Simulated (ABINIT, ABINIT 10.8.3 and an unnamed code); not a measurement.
**SnS2 (P-3m1): Bethe-Salpeter spectra with ABINIT**

Aim: the absorption spectrum of SnS2 (P-3m1) with electron-hole interaction, and what each part of the kernel does.

Method: PBE and many-body steps on it, plane waves, in ABINIT 10.8.3 and the unnamed code.

### Step 1. The starting structure

The structure is trigonal, space group P-3m1 (No. 164). Conventional cell: a = 3.646 Å, b = 3.646 Å, c = 5.893 Å, α = 90.00°, β = 90.00°, γ = 120.00°. Nearest to Sn lie 6 S at 2.58 Å. Nearest to S lie 3 Sn at 2.58 Å. Farther neighbours and most contacts between anions are not listed.

 The runs that relaxed it are not among those shown.

### Step 2. Empty states on the mesh, 3×3×2 mesh, 156 bands

This step: ABINIT 10.8.3; DFT, PBE, plane waves, norm-conserving pseudopotentials.

The sums over transitions need many empty states on a uniform mesh; this step solves for them.

The input, run.abi:

```
acell 3*1.0 Angstrom
rprim 
  3.645599877581 0.000000028408 0.000000000000
  -1.822799963392 3.157182091815 0.000000000000
  0.000000000000 0.000000000000 5.893400000000
ntypat 2
znucl 50 16
natom 3
typat 1 2 2
xred 
  -0.000000000000 0.000000000000 0.000000000000
  0.333333333333 0.666666666667 0.252241545298
  0.666666666667 0.333333333333 0.747758454702
pp_dirpath "pseudos"
pseudos "Sn.upf, S.upf"
ecut 38
ngkpt 3 3 2
nshiftk 1
shiftk 0 0 0
kptopt 1
chksymbreak 0
irdden 1
istwfk *1
nband 156
prtvol 0
optdriver 6
gwr_task "HDIAGO"
paral_kgb 0
occopt 1
indata_prefix "in"
outdata_prefix "out"
tmpdata_prefix "tmp"
```

Started as:

```console
> OMP_NUM_THREADS=1 mpirun -n 8 abinit run.abi > log
```

The program printed:

```text
.Version 10.8.3 of ABINIT. v10.8.2 released Aug 2026.

 Symmetries : space group P-3 m 1 (#164); Bravais hP (primitive hexag.)
[... echo of the input left out ...]
== DATASET  1 ==================================================================
-   mpi_nproc: 8, omp_nthreads: 1 (-1 if OMP is not activated)

--- !DatasetInfo
iteration_state: {dtset: 1, }
dimensions: {natom: 3, nkpt: 6, mband: 156, nsppol: 1, nspinor: 1, nspden: 1, mpw: 5179, }
cutoff_energies: {ecut:  38.0, pawecutdg:  -1.0, }
[...]
Indirect band gap semiconductor
 Fundamental gap:     1.876 (eV)
   VBM:     4.746 (eV) at k: [ 0.0000E+00,  0.0000E+00,  0.0000E+00]
   CBM:     6.622 (eV) at k: [ 3.3333E-01,  0.0000E+00,  5.0000E-01]
 Direct gap:         1.925 (eV) at k: [ 0.0000E+00,  0.0000E+00,  0.0000E+00]

== END DATASET(S) ==============================================================
================================================================================

 -outvars: echo values of variables after computation  --------
           etotal      0.0000000000E+00
            nband         156
             nkpt           6
          spgroup         164
 [... the other variables as echoed above ...]

 Calculation completed.
```

Elapsed: 43 s, on 8 MPI ranks of AMD EPYC 9R45, shared host; peak memory 11 GiB.

Numbers from this step:

```yaml
gap: 1.876 eV
k_of_the_valence_top: 0, 0, 0
k_of_the_conduction_bottom: 0.3333, 0, 0.5
least_direct_gap: 1.925 eV
k_points_computed: 6
lowest_point_of_the_top_converged_band_above_the_valence_top: 79.8344 eV
```

On this mesh the gap is 1.876 eV.

The density comes from a self-consistent run that is not shown.

### Step 3. Screening, 3×3×2 mesh, 148 bands, screening to 149.7 eV

The RPA dielectric matrix is built and inverted for each q.

This step: RPA screening on PBE, plane waves, norm-conserving pseudopotentials.

Edit run.abi of step 2 so:

```diff
@@ -21,10 +21,11 @@
 chksymbreak 0
-irdden 1
 istwfk *1
-nband 156
-prtvol 0
-optdriver 6
-gwr_task "HDIAGO"
-paral_kgb 0
 occopt 1
+irdwfk 1
+optdriver 3
+nband 148
+ecuteps 5.5
+inclvkb 2
+awtr 1
+symchi 1
 indata_prefix "in"
```

The program printed:

```text
.Version 10.8.3 of ABINIT. v10.8.2 released Aug 2026.

 Symmetries : space group P-3 m 1 (#164); Bravais hP (primitive hexag.)
[... echo of the input left out ...]
== DATASET  1 ==================================================================
-   mpi_nproc: 8, omp_nthreads: 1 (-1 if OMP is not activated)

--- !DatasetInfo
iteration_state: {dtset: 1, }
dimensions: {natom: 3, nkpt: 6, mband: 148, nsppol: 1, nspinor: 1, nspden: 1, mpw: 5179, }
cutoff_energies: {ecut:  38.0, pawecutdg:  -1.0, }
[...]
--------------------------------------------------------------------------------
[... chi0 elements left out ...]
 For q-point:  0.000010 0.000020 0.000030
  dielectric constant =  11.3857
  dielectric constant without local fields =  13.2591

  Average fulfillment of the sum rule on Im[epsilon] for q-point    1 :     68.54  [%]
[... wings left out ...]
  q-point number  2        q = ( 0.333333, 0.000000, 0.000000) [r.l.u.]
--------------------------------------------------------------------------------
[... chi0 elements left out ...]
  Average fulfillment of the sum rule on Im[epsilon] for q-point    2 :     72.88  [%]

 [... 4 further q-points ...]
```

It took 9.2 s on 8 MPI ranks; peak memory 1.5 GiB; 72 s of CPU time.

Numbers from this step:

| Item | Value |
| --- | --- |
| ε∞ with local fields, on this mesh, along the program's q direction | 11.39 |
| the same without local fields | 13.26 |
| plasma frequency | 26.29 eV |
| plane waves in the screening matrix | 287 |

Local fields lower ε∞ by 14 %. On a Γ-centred mesh this coarse the value itself is usually too large, while a short band sum pulls it down.

### Step 4. Self-energy, 3×3×2 mesh, 148 bands, screening to 149.7 eV

The self-energy is evaluated for the states that the input lists, and the levels follow from it, in one-shot runs by the linearised quasiparticle equation.

This step: G0W0 on PBE, plane waves, norm-conserving pseudopotentials.

Edit run.abi of step 3 so:

```diff
@@ -24,8 +24,17 @@
 irdwfk 1
-optdriver 3
+optdriver 4
 nband 148
+gwcalctyp 0
+ecutsigx 38
+symsigma 1
+nkptgw 2
+kptgw 
+  0.0000000000 0.0000000000 0.0000000000
+  0.3333333333 0.0000000000 0.5000000000
+bdgw 
+  15 19
+  16 19
 ecuteps 5.5
-inclvkb 2
-awtr 1
-symchi 1
+irdscr 1
+ppmodel 1
 indata_prefix "in"
```

The program printed:

```text
.Version 10.8.3 of ABINIT. v10.8.2 released Aug 2026.

 Symmetries : space group P-3 m 1 (#164); Bravais hP (primitive hexag.)
[... echo of the input left out ...]
== DATASET  1 ==================================================================
-   mpi_nproc: 8, omp_nthreads: 1 (-1 if OMP is not activated)

--- !DatasetInfo
iteration_state: {dtset: 1, }
dimensions: {natom: 3, nkpt: 6, mband: 148, nsppol: 1, nspinor: 1, nspden: 1, mpw: 5179, }
cutoff_energies: {ecut:  38.0, pawecutdg:  -1.0, }
[...]
Band     E0 <VxcDFT>   SigX SigC(E0)      Z dSigC/dE  Sig(E)    E-E0       E
[...]
18   6.622 -12.867  -8.977  -3.360   0.794  -0.259 -12.446   0.421   7.043
       19   9.731 -11.008  -6.283  -4.304   0.801  -0.249 -10.671   0.338  10.069

== END DATASET(S) ==============================================================
================================================================================

 -outvars: echo values of variables after computation  --------
           etotal      0.0000000000E+00
            nband         148
             nkpt           6
          spgroup         164
 [... the other variables as echoed above ...]

 Calculation completed.
```

Wall time 6.5 s (8 MPI ranks); peak memory 1.4 GiB; 50 s of CPU time.

Numbers from this step:

- G0W0 gap on the points computed: 2.755 eV
- starting gap on the mesh: 1.876 eV
- k of the valence top: 0, 0, 0
- k of the conduction bottom: 0.3333, 0, 0.5
- least direct G0W0 gap on the computed points: 2.826 eV

The gap on the mesh goes from 1.88 eV to 2.75 eV, a correction of +0.88 eV.

The gap opens by 0.879 eV; the next steps shift the empty bands rigidly by 0.879 eV.

### Step 5. Excitons

Optical absorption needs the electron-hole interaction, solved here in a basis of vertical transitions on the mesh.

This step: Bethe-Salpeter equation on PBE with a scissors shift, plane waves, norm-conserving pseudopotentials.

Edit run.abi of step 4 so:

```diff
@@ -24,17 +24,17 @@
 irdwfk 1
-optdriver 4
-nband 148
-gwcalctyp 0
-ecutsigx 38
-symsigma 1
-nkptgw 2
-kptgw 
-  0.0000000000 0.0000000000 0.0000000000
-  0.3333333333 0.0000000000 0.5000000000
-bdgw 
-  15 19
-  16 19
-ecuteps 5.5
+optdriver 99
+bs_calctype 1
+mbpt_sciss 0.879 eV
+bs_loband 12
+nband 22
+bs_exchange_term 1
+bs_coulomb_term 11
+bs_coupling 0
+bs_algorithm 1
+bs_freq_mesh 0 9 0.05 eV
+zcut 0.15 eV
+ecuteps 4
+ecutwfn 19
+inclvkb 2
 irdscr 1
-ppmodel 1
 indata_prefix "in"
```

The program printed:

```text
.Version 10.8.3 of ABINIT. v10.8.2 released Aug 2026.

 Symmetries : space group P-3 m 1 (#164); Bravais hP (primitive hexag.)
[... echo of the input left out ...]
== DATASET  1 ==================================================================
-   mpi_nproc: 8, omp_nthreads: 1 (-1 if OMP is not activated)

--- !DatasetInfo
iteration_state: {dtset: 1, }
dimensions: {natom: 3, nkpt: 6, mband: 22, nsppol: 1, nspinor: 1, nspden: 1, mpw: 1830, }
cutoff_energies: {ecut:  19.0, pawecutdg:  -1.0, }
electrons: {nelect:   3.40000000E+01, charge:   0.00000000E+00, occopt:   1.00000000E+00, tsmear:   1.00000000E-02, }

 Exciton: Calculation of dielectric properties by solving the Bethe-Salpeter equation
 in frequency domain and reciprocal space on a transitions basis set.
 Based on a program developed by L. Reining, V. Olevano, F. Sottile,
 S. Albrecht, and G. Onida. Incorporated in ABINIT by M. Giantomassi.

.Using double precision arithmetic ; gwpc =  8

[... cell and pseudopotentials left out ...]
--------------------------------------------------------------------------------

 ==== K-mesh for the wavefunctions ====
 Number of points in the irreducible wedge :     6
[... list of points left out ...]
 Together with 12 symmetry operations and time-reversal symmetry
 yields    18 points in the full Brillouin Zone.

 ==== Q-mesh for the screening function ====
 Number of points in the irreducible wedge :     6
[... list of points left out ...]
 Together with 12 symmetry operations and time-reversal symmetry
 yields    18 points in the full Brillouin Zone.

 vcoul_init : cutoff-mode = AUXILIARY_FUNCTION
 q-points for optical limit:   1
     1)      0.000010    0.000020    0.000030
 setmesh: FFT mesh size selected  =    18x   18x   32
          total number of points  =        10368

 ==== Fundamental parameters for the solution of the Bethe-Salpeter equation: ====
 Algorithm: Direct diagonalization.
 Dimension of the v, W matrices,  npweps  = 161
 Cutoff for the wavefunctions,    npwwfn  = 1797
 Number of k-points in the IBZ,   nkibz   = 6
 Highest empty band included,     nband   = 22
 === Spin UP ===
 Number of resonant transitions          540
 Lowest occupied state                   12
 Highest occupied state                  17
 Lowest unoccupied state                 18
 Highest unoccupied state                22
 Minimum frequency [eV]           Emin    =   0.00
 Maximum frequency [eV]           Emax    =   9.00
 Frequency step [eV]              dE      =   0.05
 Lorentzian broadening [eV]       eta     =   0.15
 RPA L0 with KS energies and KS wavefunctions
 Scissors operator energy [eV] =          0.88
 Local fields effects (v term) included
 Excitonic effects (W term) included
 Full W_GG' included
 W is read from an external SCR file
 Resonant-only calculation (Hermitian case)

 Calculating epsilon_Macro(q-->0,w), along the following directions:
 q = (  0.949552  0.000000  0.000000) [r.l.u.]
 q = (  0.000000  0.949552  0.000000) [r.l.u.]
 q = (  0.000000  0.000000  1.772495) [r.l.u.]
 q = (  1.096448 -0.548224  0.000000) [r.l.u.]
 q = (  0.000000  0.949552  0.000000) [r.l.u.]
 q = (  0.000000  0.000000  1.772495) [r.l.u.]
 Number of electrons calculated from density =   33.8968; Expected =   34.0000
 average of density, n =  0.074050
 r_s =    1.4773
 omega_plasma =   26.2494 [eV]

. Writing resonant excitonic Hamiltonian on file out_BSR; file size=   0.00 [Gb].
 Direct diagonalization of the resonant excitonic Hamiltonian, Matrix size= 540
. Using LAPACK sequential version.
 Excitonic eigenvalues in eV up to n=   32
   2.56733   2.64767   2.68472   2.72345   2.84504   2.84768   2.84895   2.84956
   2.91245   2.97526   3.06967   3.07309   3.07706   3.07742   3.08822   3.09761
   3.09814   3.10018   3.11175   3.21736   3.22244   3.22982   3.24702   3.52759
   3.53712   3.54649   3.56308   3.57935   3.58049   3.84001   3.84125   3.85166

 First excitonic eigenvalue=    2.57 [eV]
 Last  excitonic eigenvalue=   17.12 [eV]

 GW  direct gap       2.80  0.00 [eV]
 EXC direct gap       2.57  0.00 [eV]
 EXC binding energy   0.24  0.00 [eV]

 Excitonic eigenvalues up to the GW energy gap [eV]
  1 (  2.57  0.00)
  2 (  2.65  0.00)
  3 (  2.68  0.00)
  4 (  2.72  0.00)

 Macroscopic dielectric function:
 omega [eV] <KS_RPA_nlf>  <GW_RPA_nlf>  <BSE>
   0.0000  12.3908   0.0000  10.2435   0.0000  10.8270   0.0000
   0.0500  12.3933   0.0151  10.2446   0.0068  10.8285   0.0092
   0.1000  12.4007   0.0302  10.2479   0.0135  10.8331   0.0185
   0.1500  12.4132   0.0455  10.2536   0.0204  10.8408   0.0278
   0.2000  12.4307   0.0609  10.2614   0.0272  10.8515   0.0372
   0.2500  12.4533   0.0767  10.2716   0.0341  10.8654   0.0467
   0.3000  12.4811   0.0928  10.2840   0.0411  10.8824   0.0563
   0.3500  12.5143   0.1093  10.2988   0.0482  10.9027   0.0661
   0.4000  12.5530   0.1264  10.3160   0.0554  10.9262   0.0761
   0.4500  12.5974   0.1441  10.3355   0.0627  10.9530   0.0862

 Writing KS-RPA macroscopic dielectric function without local fields to file: out_RPA_NLF_MDF
 Writing GW-RPA macroscopic dielectric function without local fields to file: out_GW_NLF_MDF
 Writing EXC Macroscopic dielectric function to file: out_EXC_MDF

== END DATASET(S) ==============================================================
================================================================================

 -outvars: echo values of variables after computation  --------
           etotal      0.0000000000E+00
            nband          22
             nkpt           6
          spgroup         164
 [... the other variables as echoed above ...]

 Calculation completed.
```

It took 4 s on 8 MPI ranks; peak memory 0.68 GiB; 30 s of CPU time.

This step gave:

```yaml
direct_gap_of_the_transition_levels: 2.804 eV
transitions_in_the_window: 540
first_strong_exciton_over_a_fiftieth_of_the_strongest_listed: 2.567 eV
lowest_state: 2.567 eV
binding_of_the_lowest_state_below_the_direct_gap: 0.2370 eV
coulomb_term_of_one_mesh_cell: 0.3361 eV
```

The binding is 0.71 times the screened Coulomb term of one mesh cell (0.34 eV), so it is not shown settled.

The lowest state lies at 2.567 eV, 0.237 eV under the direct gap.

Lines within 3 meV are set at the lowest of them, and the highest group, which the list may cut short, is left out. Lines of the exciton spectrum (strongest = 100):

```tsv
position (eV)	lines merged	oscillator strength, relative
2.567	1	27
2.648	1	0.0
2.685	1	0.2
2.724	1	0.1
2.845	4	10
2.913	1	1.0
2.975	1	1.3
3.070	1	3.5
3.073	1	7.4
3.077	2	100
3.088	1	0.1
```

The ε₂ has structure finer than the step of the table below, so its rows give means over 0.5 eV, whole bins alone (the curve runs from 0 to 9 eV). Peaks (eV: height): BSE 3.10: 24.0, 4.30: 41.7, 5.35: 17.6; no electron-hole interaction 3.40: 17.6, 4.75: 27.0, 5.75: 19.7, 6.40: 21.3; Kohn-Sham, no shift 2.50: 17.8, 3.90: 26.9, 4.90: 19.4, 5.50: 21.3.

Mean over the three Cartesian directions of q; broadening 0.15 eV; transition window only. Limits: finite bands, cutoff and mesh; no spin-orbit coupling; coarse k mesh; exciton not shown settled in the k mesh. The ε₂ by photon energy; means over each step:

```tsv
photon energy (eV)	BSE	no electron-hole interaction	Kohn-Sham, no shift
0.5	0.0977	0.0708	0.166
1.0	0.227	0.159	0.444
1.5	0.457	0.300	1.55
2.0	1.14	0.624	6.26
2.5	5.56	2.64	12.8
3.0	16.4	7.51	4.93
3.5	7.44	11.8	10.1
4.0	15.4	5.01	22.1
4.5	21.7	14.4	12.2
5.0	9.02	20.6	15.2
5.5	11.2	12.0	18.0
6.0	8.32	14.7	10.1
6.5	5.54	17.7	7.31
7.0	3.98	8.71	5.82
7.5	5.04	6.77	5.38
8.0	3.15	5.95	3.90
8.5	3.06	5.15	5.55
```

### Step 6. Triplet (no exchange term)

Edit run.abi of step 5 so:

```diff
@@ -27,5 +27,5 @@
 mbpt_sciss 0.879 eV
-bs_loband 12
-nband 22
-bs_exchange_term 1
+bs_loband 13
+nband 19
+bs_exchange_term 0
 bs_coulomb_term 11
@@ -33,3 +33,3 @@
 bs_algorithm 1
-bs_freq_mesh 0 9 0.05 eV
+bs_freq_mesh 0 7 0.05 eV
 zcut 0.15 eV
```

The program printed:

```text
.Version 10.8.3 of ABINIT. v10.8.2 released Aug 2026.

 Symmetries : space group P-3 m 1 (#164); Bravais hP (primitive hexag.)
[... echo of the input left out ...]
== DATASET  1 ==================================================================
-   mpi_nproc: 8, omp_nthreads: 1 (-1 if OMP is not activated)

--- !DatasetInfo
iteration_state: {dtset: 1, }
dimensions: {natom: 3, nkpt: 6, mband: 19, nsppol: 1, nspinor: 1, nspden: 1, mpw: 1830, }
cutoff_energies: {ecut:  19.0, pawecutdg:  -1.0, }
electrons: {nelect:   3.40000000E+01, charge:   0.00000000E+00, occopt:   1.00000000E+00, tsmear:   1.00000000E-02, }

 Exciton: Calculation of dielectric properties by solving the Bethe-Salpeter equation
 in frequency domain and reciprocal space on a transitions basis set.
 Based on a program developed by L. Reining, V. Olevano, F. Sottile,
 S. Albrecht, and G. Onida. Incorporated in ABINIT by M. Giantomassi.

.Using double precision arithmetic ; gwpc =  8

[... cell and pseudopotentials left out ...]
--------------------------------------------------------------------------------

 ==== K-mesh for the wavefunctions ====
 Number of points in the irreducible wedge :     6
[... list of points left out ...]
 Together with 12 symmetry operations and time-reversal symmetry
 yields    18 points in the full Brillouin Zone.

 ==== Q-mesh for the screening function ====
 Number of points in the irreducible wedge :     6
[... list of points left out ...]
 Together with 12 symmetry operations and time-reversal symmetry
 yields    18 points in the full Brillouin Zone.

 vcoul_init : cutoff-mode = AUXILIARY_FUNCTION
 q-points for optical limit:   1
     1)      0.000010    0.000020    0.000030
 setmesh: FFT mesh size selected  =    18x   18x   32
[...]
average of density, n =  0.074050
 r_s =    1.4773
 omega_plasma =   26.2494 [eV]

. Writing resonant excitonic Hamiltonian on file out_BSR; file size=   0.00 [Gb].
 Direct diagonalization of the resonant excitonic Hamiltonian, Matrix size= 180
. Using LAPACK sequential version.
 Excitonic eigenvalues in eV up to n=   32
   2.45755   2.55047   2.57852   2.65786   2.79148   2.79560   2.83049   2.83973
   2.89219   2.96550   2.99069   3.01529   3.02562   3.02653   3.07705   3.08162
   3.08929   3.09560   3.09709   3.11547   3.14002   3.20770   3.21514   3.49311
   3.50800   3.51648   3.53890   3.56315   3.56772   3.72414   3.73046   3.80008

 First excitonic eigenvalue=    2.46 [eV]
 Last  excitonic eigenvalue=   10.99 [eV]

 GW  direct gap       2.80  0.00 [eV]
 EXC direct gap       2.46  0.00 [eV]
 EXC binding energy   0.35  0.00 [eV]

 Excitonic eigenvalues up to the GW energy gap [eV]
  1 (  2.46  0.00)
  2 (  2.55  0.00)
  3 (  2.58  0.00)
  4 (  2.66  0.00)
  5 (  2.79  0.00)
  6 (  2.80  0.00)

 Macroscopic dielectric function:
 omega [eV] <KS_RPA_nlf>  <GW_RPA_nlf>  <BSE>
   0.0000  10.3937   0.0000   8.4729   0.0000  10.0060   0.0000
   0.0500  10.3961   0.0144   8.4739   0.0063  10.0077   0.0108
   0.1000  10.4032   0.0289   8.4770   0.0126  10.0131   0.0216
[...]
0.4000  10.5488   0.1210   8.5405   0.0517  10.1218   0.0891
   0.4500  10.5913   0.1381   8.5588   0.0586  10.1532   0.1011

 Writing KS-RPA macroscopic dielectric function without local fields to file: out_RPA_NLF_MDF
 Writing GW-RPA macroscopic dielectric function without local fields to file: out_GW_NLF_MDF
 Writing EXC Macroscopic dielectric function to file: out_EXC_MDF

== END DATASET(S) ==============================================================
================================================================================

 -outvars: echo values of variables after computation  --------
           etotal      0.0000000000E+00
            nband          19
             nkpt           6
          spgroup         164
 [... the other variables as echoed above ...]

 Calculation completed.
```

The job ended after 2.5 s (8 MPI ranks; peak memory 0.1 GiB).

The lowest triplet lies at 2.458 eV; without spin-orbit coupling triplets are dark, so no spectrum is read.

(Part 1 of 3 ends here.)

[Paths, hosts, dates, memory and timing lines, banners, echoed tables and standing remarks are left out of the program output.]

[Logs are printed without paths, hosts, clocks, repeated set-up lines and the standing remarks that a program may print on its own settings, such as how far it seeks lower states.]

[Runs of the session that timed out or met a known fault of the program may be left out.]

[Hosts, paths, dates, database ids (printed as entryN), source tags and the programs' standing remarks are cut or masked in the printed files.]

[G0W0 gaps are taken among the corrected bands and points alone; a level outside them can change the order at an edge.]

[Where the unnamed code stands beside ABINIT at settings called matched, ABINIT's density can come from a denser mesh and the files from another edition; pairs whose starting gaps differed by over 0.03 eV were left out, so agreement reads better than it is.]
